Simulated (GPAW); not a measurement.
**Dielectric function and optical constants of SnTe**

Aim: the dielectric function of SnTe, and the optical constants that follow from it. The cell comes from an older database entry, whose edges can differ from later determinations, mostly by under a per cent.

Program: GPAW 26.7.0. Level of theory: DFT, LDA, plane-wave PAW (GPAW data sets), scalar-relativistic, RPA, optical limit. Results are calculated unless marked as measured.

The database entry behind the starting cell differs from later determinations by our own check (about 0.3 % short), so it need not match the best structure at ambient conditions.

## 1. The starting structure

Symmetry: Fm-3m, No. 225, cubic system. The conventional cell has a = 6.302 Å, b = 6.302 Å, c = 6.302 Å, α = 90.00°, β = 90.00°, γ = 90.00°. Nearest to Te lie 6 Sn at 3.15 Å. Nearest to Sn lie 6 Te at 3.15 Å. Farther neighbours and most contacts between anions are not listed.

## 2. Ground state

First the ground state: is it a metal or has it a gap?

This step: DFT, LDA, plane-wave PAW (GPAW data sets), scalar-relativistic, ground state (GPAW 26.7.0).

gs.py

```python
from ase import Atoms
from ase.dft.bandgap import bandgap
from gpaw import GPAW, PW, FermiDirac

atoms = Atoms(['Te', 'Sn'],
              cell=[[0.000000000000, 3.150850000000, 3.150850000000],
                    [3.150850000000, 0.000000000000, 3.150850000000],
                    [3.150850000000, 3.150850000000, 0.000000000000]],
              scaled_positions=[[0.500000000000, 0.500000000000, 0.500000000000],
                                [0.000000000000, 0.000000000000, 0.000000000000]],
              pbc=[True, True, True])
atoms.calc = GPAW(mode=PW(500), xc='LDA', kpts={'size': (6, 6, 6), 'gamma': True},
                  occupations=FermiDirac(0.05), maxiter=150, txt='gs.txt')
print('energy (eV)', atoms.get_potential_energy())
print('Fermi level (eV)', atoms.calc.get_fermi_level())
print('valence electrons', atoms.calc.get_number_of_electrons())
print('gap (eV)', bandgap(atoms.calc, output=None)[0])
print('direct gap (eV)', bandgap(atoms.calc, direct=True, output=None)[0])
atoms.calc.write('gs.gpw')
```

Run with:

```sh
> OMP_NUM_THREADS=1 python gs.py
```

Numbers of over 12 decimals in the logs are rounded to 6 here.

Log:

```text
__  _  _
 | _ |_)|_||  |
 |__||  | ||/\| - 26.7.0

Versions:
  Python: 3.12.14
  ASE:    3.29.0
  Numpy:  2.5.5
  Scipy:  1.18.1
  Libxc:  7.0.0

Input parameters:
  mode=PW(ecut=500.0),
  kpts=MonkhorstPack(size=(6, 6, 6), gamma=True),
  maxiter=150,
  occupations=Occupations(name='fermi-dirac', width=0.05, fixmagmom=False),
  xc=XC(name='LDA')

Diagonalizing LCAO Hamiltonian
Converting LCAO to pw mode

                 Te

       Sn

Atoms  # Å, Bohr magnetons
|   | symbol |        x |        y |        z |    initial magnetic moments |
| 0 |     Te | 3.150850 | 3.150850 | 3.150850 | ( 0.0000,  0.0000,  0.0000) |
| 1 |     Sn | 0.000000 | 0.000000 | 0.000000 | ( 0.0000,  0.0000,  0.0000) |

Unit cell  # Å
| periodic |        x |        y |        z |  lengths |    angles |
|      yes | 0.000000 | 3.150850 | 3.150850 | 4.455975 | 60.000000 |
|      yes | 3.150850 | 0.000000 | 3.150850 | 4.455975 | 60.000000 |
|      yes | 3.150850 | 3.150850 | 0.000000 | 4.455975 | 60.000000 |

Number of symmetries: 48
Symmetry operations  # r_c * U_cc + t_c -> r_c
|    | kind |            matrix            |
|  0 |  σ   |  1, 0, 0,  1, 0,-1,  1,-1, 0 |
|  1 |  C2  |  1, 0, 0,  1,-1, 0,  1, 0,-1 |
|  2 |  E   |  1, 0, 0,  0, 1, 0,  0, 0, 1 |
|  3 |  σ   |  1, 0, 0,  0, 0, 1,  0, 1, 0 |
|  4 |  C4  |  1, 0,-1,  1, 0, 0,  1,-1, 0 |
|  5 |  S6  |  1, 0,-1,  1,-1, 0,  1, 0, 0 |
|  6 |  σ   |  1, 0,-1,  0, 1,-1,  0, 0,-1 |
|  7 |  C3  |  1, 0,-1,  0, 0,-1,  0, 1,-1 |
|  8 |  S6  |  1,-1, 0,  1, 0, 0,  1, 0,-1 |
|  9 |  C4  |  1,-1, 0,  1, 0,-1,  1, 0, 0 |
| 10 |  C3  |  1,-1, 0,  0,-1, 1,  0,-1, 0 |
| 11 |  σ   |  1,-1, 0,  0,-1, 0,  0,-1, 1 |
| 12 |  σ   |  0, 1, 0,  1, 0, 0,  0, 0, 1 |
| 13 |  C4  |  0, 1, 0,  0, 1,-1, -1, 1, 0 |
| 14 |  C3  |  0, 1, 0,  0, 0, 1,  1, 0, 0 |
| 15 |  S6  |  0, 1, 0, -1, 1, 0,  0, 1,-1 |
| 16 |  C2  |  0, 1,-1,  1, 0,-1,  0, 0,-1 |
| 17 |  σ   |  0, 1,-1,  0, 1, 0, -1, 1, 0 |
| 18 |  S4  |  0, 1,-1,  0, 0,-1,  1, 0,-1 |
| 19 |  C4  |  0, 1,-1, -1, 1, 0,  0, 1, 0 |
| 20 |  C3  |  0, 0, 1,  1, 0, 0,  0, 1, 0 |
| 21 |  σ   |  0, 0, 1,  0, 1, 0,  1, 0, 0 |
| 22 |  S6  |  0, 0, 1,  0,-1, 1, -1, 0, 1 |
| 23 |  C4  |  0, 0, 1, -1, 0, 1,  0,-1, 1 |
| 24 |  S4  |  0, 0,-1,  1, 0,-1,  0, 1,-1 |
| 25 |  C3  |  0, 0,-1,  0, 1,-1,  1, 0,-1 |
| 26 |  C2  |  0, 0,-1,  0,-1, 0, -1, 0, 0 |
| 27 |  S6  |  0, 0,-1, -1, 0, 0,  0,-1, 0 |
| 28 |  S4  |  0,-1, 1,  1,-1, 0,  0,-1, 0 |
| 29 |  C4  |  0,-1, 1,  0, 0, 1, -1, 0, 1 |
| 30 |  C2  |  0,-1, 1,  0,-1, 0,  1,-1, 0 |
| 31 |  σ   |  0,-1, 1, -1, 0, 1,  0, 0, 1 |
| 32 |  C3  |  0,-1, 0,  1,-1, 0,  0,-1, 1 |
| 33 |  S6  |  0,-1, 0,  0, 0,-1, -1, 0, 0 |
| 34 |  S4  |  0,-1, 0,  0,-1, 1,  1,-1, 0 |
| 35 |  C2  |  0,-1, 0, -1, 0, 0,  0, 0,-1 |
| 36 |  C2  | -1, 1, 0,  0, 1, 0,  0, 1,-1 |
| 37 |  S6  | -1, 1, 0,  0, 1,-1,  0, 1, 0 |
| 38 |  S4  | -1, 1, 0, -1, 0, 1, -1, 0, 0 |
| 39 |  C3  | -1, 1, 0, -1, 0, 0, -1, 0, 1 |
| 40 |  S6  | -1, 0, 1,  0, 0, 1,  0,-1, 1 |
| 41 |  C2  | -1, 0, 1,  0,-1, 1,  0, 0, 1 |
| 42 |  C3  | -1, 0, 1, -1, 1, 0, -1, 0, 0 |
| 43 |  S4  | -1, 0, 1, -1, 0, 0, -1, 1, 0 |
| 44 |  C2  | -1, 0, 0,  0, 0,-1,  0,-1, 0 |
| 45 |  i   | -1, 0, 0,  0,-1, 0,  0, 0,-1 |
| 46 |  σ   | -1, 0, 0, -1, 1, 0, -1, 0, 1 |
| 47 |  C2  | -1, 0, 0, -1, 0, 1, -1, 1, 0 |

BZ-sampling:
  Number of BZ points: 216
  Number of IBZ points: 16

  Monkhorst-Pack size: [6, 6, 6]
  Monkhorst-Pack shift: [0.083333, 0.083333, 0.083333]

K-points  # in reciprocal-cell coordinates
|     |                                coordinates |     weight |
|   0 | (  0.00000000,   0.00000000,   0.00000000) | 0.00462963 |
|   1 | (  0.16666667,   0.16666667,   0.00000000) | 0.02777778 |
|   2 | (  0.16666667,   0.16666667,   0.16666667) | 0.03703704 |
|   3 | (  0.33333333,   0.16666667,   0.16666667) | 0.05555556 |
|   4 | (  0.33333333,   0.33333333,  -0.33333333) | 0.05555556 |
|   5 | (  0.33333333,   0.33333333,   0.00000000) | 0.02777778 |
|   6 | (  0.33333333,   0.33333333,   0.16666667) | 0.11111111 |
|   7 | (  0.33333333,   0.33333333,   0.33333333) | 0.03703704 |
|   8 | (  0.50000000,   0.33333333,  -0.33333333) | 0.11111111 |
|   9 | (  0.50000000,   0.33333333,  -0.16666667) | 0.05555556 |
| ... |                                            |            |
|  15 | (  0.50000000,   0.50000000,   0.50000000) | 0.01851852 |

Plane wave coefficients: 1639
Cutoff: 500.0 eV

Spin-components: 1 (collinear spins)
Bands:           13
Projectors:      11
Spin-degeneracy: 2
Datatype:        complex128

Parallelization:
  kpt:    1
  domain: 1
  band:   1

Density:
  Valence electrons: 20.0
  Components: 1
  Grid points: [24 24 24]
  Charge: 0.0  # |e|

Potential:
  Grid points: [24 24 24]

species:
  Te:
    name:    Tellurium
    id:
    Z:       52.0
    valence: 6
    core:    46
    charge:  0.0  # [|e|]
    compensation charges:
      type: gauss
      rc: 0.36  # [Å]
      lmax: 2
    cutoffs:
      filter: 2.09  # [Å]
      core: 3.17  # [Å]
    projectors
    | kind |    occ | energy [eV] | rcut [Å] |
    |   5s |  2.000 |     -15.337 |    1.180 |
    |   5p |  4.000 |      -6.113 |    1.196 |
    |    s |        |      11.875 |    1.180 |
    |    p |        |      21.098 |    1.196 |
    |    d |        |       0.000 |    1.238 |

    Using partial waves for Te as LCAO basis

  Sn:
    name:    Tin
    id:
    Z:       50.0
    valence: 14
    core:    36
    charge:  0.0  # [|e|]
    compensation charges:
      type: gauss
      rc: 0.38  # [Å]
      lmax: 2
    cutoffs:
      filter: 2.23  # [Å]
      core: 2.35  # [Å]
    projectors
    | kind |    occ | energy [eV] | rcut [Å] |
    |   5s |  2.000 |     -10.799 |    1.201 |
    |   5p |  2.000 |      -3.869 |    1.270 |
    |   4d | 10.000 |     -25.910 |    1.185 |
    |    s |        |      16.413 |    1.201 |
    |    p |        |      23.342 |    1.270 |
    |    d |        |       1.302 |    1.185 |

    Using partial waves for Sn as LCAO basis

Reference energy: -352503.082954  # eV

eigensolver:
  PPCG
  Converge bands: occupied
  niter=2

density mixing:
  MSR1-Mixer
  Pratt-step length: 0.05
  Maximum mixing coefficient: 0.75
  Old densities: 10
  SVD Regularization: 0.005
  Good broyden scale: 1.0
  Trust region scale: 1.0
  Backstep threshold: 4.0
  History deletion threshold: 6.0
  Fourier metric: weight=20.0, sigma=0.015

occupation numbers:
  Fermi-Dirac:
    width: 0.0500  # eV

poisson solver:
  ecut: 4000.0  # eV

xc functional:
  name: None

convergence criteria:
- Maximum [total energy] change in last 3 cyles: 0.0005 eV / valence electron
- Maximum integral of absolute [dens]ity change: 0.0001 electrons / valence electron
- Maximum integral of absolute [eigenst]ate change: 4e-08 eV^2 / valence electron
maximum number of iterations: 150

SCF iterations
|iter     |      energy | eigst |  dens |
|iter:   1||   -9.166498 | -0.01 |       |
|iter:   2||   -9.160418 | -2.15 | -1.49 |
|iter:   3||   -9.119290 | -2.57 | -1.53 |
|iter:   4||   -9.118553 | -4.11 | -2.08 |
|iter:   5||   -9.118497c| -4.86 | -2.57 |
|iter:   6||   -9.118498c| -6.17 | -3.25 |
|iter:   7||   -9.118499c| -7.51c| -4.24c|

Converged in 7 steps
SCF loop duration: 4.808 s (0.687 s/step)
Energy contributions relative to reference atoms: (reference = -352503.082954)

Energy contributions:
  Kinetic:          11.117535
  Coulomb:         -11.596188
  Zero:              0.126755
  External:          0.000000
  Xc:               -8.765550
  Entropy:          -0.002101
  Spinorbit:         0.000000
  ----------------------------
  Free energy:      -9.119549
  Extrapolated:     -9.118499

dipole moment: (-21.528148, -21.528148, -21.528148)  # |e|*Ang

Fermi level: 6.121
Eigenvalues  # (at kpt = [0.000, 0.000, 0.000])
| band index |      eig [eV] | occ [0-2] |
|          0 |       -15.636 |     2.000 |
|        ... |               |           |
|          2 |       -15.624 |     2.000 |
|          3 |       -15.624 |     2.000 |
|          4 |       -15.624 |     2.000 |
|          5 |        -6.703 |     2.000 |
|          6 |         1.293 |     2.000 |
|          7 |         3.999 |     2.000 |
|          8 |         3.999 |     2.000 |
|          9 |         3.999 |     2.000 |
|         10 |         9.404 |     0.000 |
|         11 |         9.404 |     0.000 |
|         12 |         9.404 |     0.000 |

Gap: 0.113 eV
Transition (v -> c):
  (s=0, k=15, n=9, [0.50, 0.50, 0.50]) -> (s=0, k=15, n=10, [0.50, 0.50, 0.50])
No difference between direct/indirect transitions

--- standard output ---
energy (eV) -9.118499
Fermi level (eV) 6.120882
valence electrons 20.0
gap (eV) 0.113380
direct gap (eV) 0.113380
```

Elapsed: 6.4 s, on 1 thread of Arm Neoverse V1, shared host; peak memory 0.14 GiB.

Read-outs, printed or worked out from the files:

| Quantity | Value |
| --- | --- |
| energy | -9.118 eV |
| Fermi energy | 6.121 eV |
| electrons | 20 |

The gap, 0.11 eV, is so small that the occupations stay smeared, and the carriers that the smearing makes get a Drude term.

## 3. Bands for the response

At the fixed density, many empty bands are solved on the mesh of the response, since the spectrum sums over them.

This step: DFT, LDA, plane-wave PAW (GPAW data sets), scalar-relativistic, bands at fixed density (GPAW 26.7.0).

nscf.py

```python
from ase.dft.bandgap import bandgap
from gpaw import GPAW, FermiDirac

calc = GPAW('gs.gpw').fixed_density(kpts={'size': (18, 18, 18), 'gamma': True}, nbands=47, convergence={'bands': 41},
                                    occupations=FermiDirac(0.05), txt='nscf.txt')
print('gap (eV)', bandgap(calc, output=None)[0])
print('direct gap (eV)', bandgap(calc, direct=True, output=None)[0])
print('top band over the Fermi level (eV)', min(calc.get_eigenvalues(kpt=k)[40] for k in range(len(calc.get_ibz_k_points()))) - calc.get_fermi_level())
calc.write('full.gpw', mode='all')
```

Run with:

```sh
> OMP_NUM_THREADS=1 python nscf.py
```

Log:

```text
Diagonalizing LCAO Hamiltonian
Converting LCAO to pw mode
convergence criteria:
- Maximum integral of absolute [eigenst]ate change: 4e-08 eV^2 / valence electron
maximum number of iterations: 150

SCF iterations
|iter     |      energy | eigst |  dens |
|iter:   1||             | +3.70 |       |
|iter:   2||             | +2.30 |       |
|iter:   3||             | +1.40 |       |
|iter:   4||             | +0.38 |       |
|iter:   5||             | -0.51 |       |
|iter:   6||             | -1.32 |       |
|iter:   7||             | -2.10 |       |
|iter:   8||             | -2.91 |       |
|iter:   9||             | -3.69 |       |
|iter:  10||             | -4.49 |       |
|iter:  11||             | -5.23 |       |
|iter:  12||             | -5.99 |       |
|iter:  13||             | -6.62 |       |
|iter:  14||             | -7.22 |       |
|iter:  15||             | -7.72c|       |
SCF steps: 15
  __  _  _
 | _ |_)|_||  |
 |__||  | ||/\| - 26.7.0

Versions:
  Python: 3.12.14
  ASE:    3.29.0
  Numpy:  2.5.5
  Scipy:  1.18.1
  Libxc:  7.0.0

Input parameters:
  mode=PW(ecut=500.0),
  convergence={'bands': 41},
  gpts=array([24, 24, 24]),
  kpts=MonkhorstPack(size=(18, 18, 18), gamma=True),
  maxiter=150,
  nbands=47,
  occupations=Occupations(name='fermi-dirac', width=0.05, fixmagmom=False),
  parallel={},
  xc=XC(name='LDA')

--- standard output ---
gap (eV) 0.113380
direct gap (eV) 0.113380
top band over the Fermi level (eV) 27.518992
```

The job ended after 6.6 min (1 thread; peak memory 0.45 GiB).

## 4. Dielectric function, RPA

Local fields let the induced charge screen the field inside the cell, which as a rule lowers ε, most along directions where the density is uneven.

This step: DFT, LDA, plane-wave PAW (GPAW data sets), scalar-relativistic, RPA, optical limit (GPAW 26.7.0).

df.py

```python
from gpaw.response.df import DielectricFunction

df = DielectricFunction('full.gpw', frequencies={'type': 'nonlinear', 'domega0': 0.03, 'omega2': 8},
                        ecut=50,
                        eta=0.1,
                        nbands=41,
                        rate=0.1,
                        txt='df.txt')
for direction in ['x']:
    df.get_dielectric_function(xc='RPA', direction=direction, filename=f'df_{direction}.csv')
```

Run with:

```sh
> OMP_NUM_THREADS=1 python df.py
```

Log:

```text
Using integrator: PointIntegrator
NonLinearFrequencyDescriptor(from 0.000 to 53.065 eV, 473 points)
Nonperiodic BCs:  [False False False]
Using integrator: PointIntegrator
NonLinearFrequencyDescriptor(from 0.000 to 53.065 eV, 473 points)
Nonperiodic BCs:  [False False False]
Using integrator: PointIntegrator

Calculating chi0 body with:
    Ground state adapter containing:
    Number of spins: 1
    Number of kpoints: 5832
    Number of irreducible kpoints: 195
    Number of completely occupied states: 9
    Number of partially occupied states: 13

    Linear response parametrization:
    q_c: [0.0, 0.0, 0.0]
    Number of frequency points: 473
    Planewave cutoff: 50.0
    Number of bands: 41
    Number of planewaves: 59
    Broadening (eta): 0.1

Integrating chi0 body.

Symmetries of q_c:
    Direct symmetries (Uq -> q): 48
    Indirect symmetries (TUq -> q): 0
In total 48 allowed symmetries.

195 groups of equivalent kpoints. 96.656379% reduction.

Integral kind: spectral function

Calculating chi0 optical extensions with:
    Ground state adapter containing:
    Number of spins: 1
    Number of kpoints: 5832
    Number of irreducible kpoints: 195
    Number of completely occupied states: 9
    Number of partially occupied states: 13

    Linear response parametrization:
    Number of frequency points: 473
    Planewave cutoff: 50.0
    Number of bands: 41
    Number of planewaves: 59
    Broadening (eta): 0.1
Integrating chi0 head and wings.

Symmetries of q_c:
    Direct symmetries (Uq -> q): 48
    Indirect symmetries (TUq -> q): 0
In total 48 allowed symmetries.

195 groups of equivalent kpoints. 96.656379% reduction.

Integral kind: spectral function wings

Calculating drude chi0 with:
    Number of frequency points:473
    Plasma frequency decay rate: 0.1 eV

    Ground state adapter containing:
    Number of spins: 1
    Number of kpoints: 5832
    Number of irreducible kpoints: 195
    Number of completely occupied states: 9
    Number of partially occupied states: 13

Symmetries of q_c:
    Direct symmetries (Uq -> q): 48
    Indirect symmetries (TUq -> q): 0
In total 48 allowed symmetries.

195 groups of equivalent kpoints. 96.656379% reduction.

Integral kind: intraband
Plasma frequency:
[[0.51+0.j 0.  +0.j 0.  -0.j]
 [0.  -0.j 0.51+0.j 0.  -0.j]
 [0.  -0.j 0.  -0.j 0.51+0.j]]
```

Elapsed: 63 s, on 1 thread; peak memory 0.33 GiB.

This step gave:

- main peak of the optical conductivity above 1 eV, first axis: 1.505 eV

[end of part 1 of 2]

[Machine, clock and banner lines and Python warnings are left out of the logs.]

[Logs are printed without paths, hosts, clocks, repeated set-up lines and the standing remarks that a program may print on its own settings, such as how far it seeks lower states.]

[Hosts, paths, dates, database ids (printed as entryN), source tags and the programs' standing remarks are cut or masked in the printed files.]
